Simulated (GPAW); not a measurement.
Two runs on KMgH3 (Pm-3m).

It takes space group Pm-3m (No. 221, cubic). The conventional cell has a = 4.025 Å, b = 4.025 Å, c = 4.025 Å, α = 90.00°, β = 90.00°, γ = 90.00°. K has 12 H at 2.85 Å nearest. Nearest to Mg lie 6 H at 2.01 Å. Nearest to H lie 2 Mg at 2.01 Å and 8 H at 2.85 Å and 4 K at 2.85 Å. Farther neighbours are not listed.

```
K Mg H
1.0
     4.02500    0.00000    0.00000
     0.00000    4.02500    0.00000
     0.00000    0.00000    4.02500
K Mg H
1 1 3
Cartesian
  0.0000 0.0000 0.0000
  2.0125 2.0125 2.0125
  0.0000 2.0125 2.0125
  2.0125 0.0000 2.0125
  2.0125 2.0125 0.0000
```

The cell and positions come from the Crystallography Open Database and are kept as given unless a step says otherwise.

The first (GPAW, G0W0 on LDA, PAW, 4×4×4 mesh, 194 bands, screening to 120 eV, Godby-Needs plasmon pole) moved the gap on the mesh from 2.06 eV to 4.37 eV.

Question: What gap does the second give (GPAW, G0W0 on LDA, PAW, 4×4×4 mesh, 194 bands, screening to 120 eV, full frequency, Hilbert transform)?

4.34 eV, that is −0.03 eV from the first. These two treatments agree here; that need not hold for other pole counts or grids.

These stock PAW sets were not made for GW.

In the G0W0 run levels were corrected at 3 k points alone, so a gap called «on the mesh» is the least over those, and an edge elsewhere would be missed.

Wall times in the study that this comes from, which may hold more runs than are used here (GPAW, LDA, KMgH3, 5 atoms, cutoff 600 eV), all on 4 MPI ranks of Arm Neoverse V1, shared host:

| run | k-mesh | bands | screening cutoff | frequencies | wall time |
| --- | --- | --- | --- | --- | --- |
| SCF | 6×6×6 | – | – | – | 7.5 s |
| states at fixed density | 4×4×4 | 428 | – | – | 38 s |
| G0W0 | 4×4×4 | 194 | 120 eV | plasmon pole | 92 s |
| G0W0 | 4×4×4 | 194 | 120 eV | full frequency | 2.7 min |

Each time is that of one step. Some steps read the files of earlier runs, which need not all be listed here.

[Paths, hosts, dates, memory and timing lines, banners, echoed tables and standing remarks are left out of the program output.]

[Logs are printed without paths, hosts, clocks, repeated set-up lines and the standing remarks that a program may print on its own settings, such as how far it seeks lower states.]

[Runs of the session that timed out or met a known fault of the program may be left out.]

[Hosts, paths, dates, database ids (printed as entryN), source tags and the programs' standing remarks are cut or masked in the printed files.]
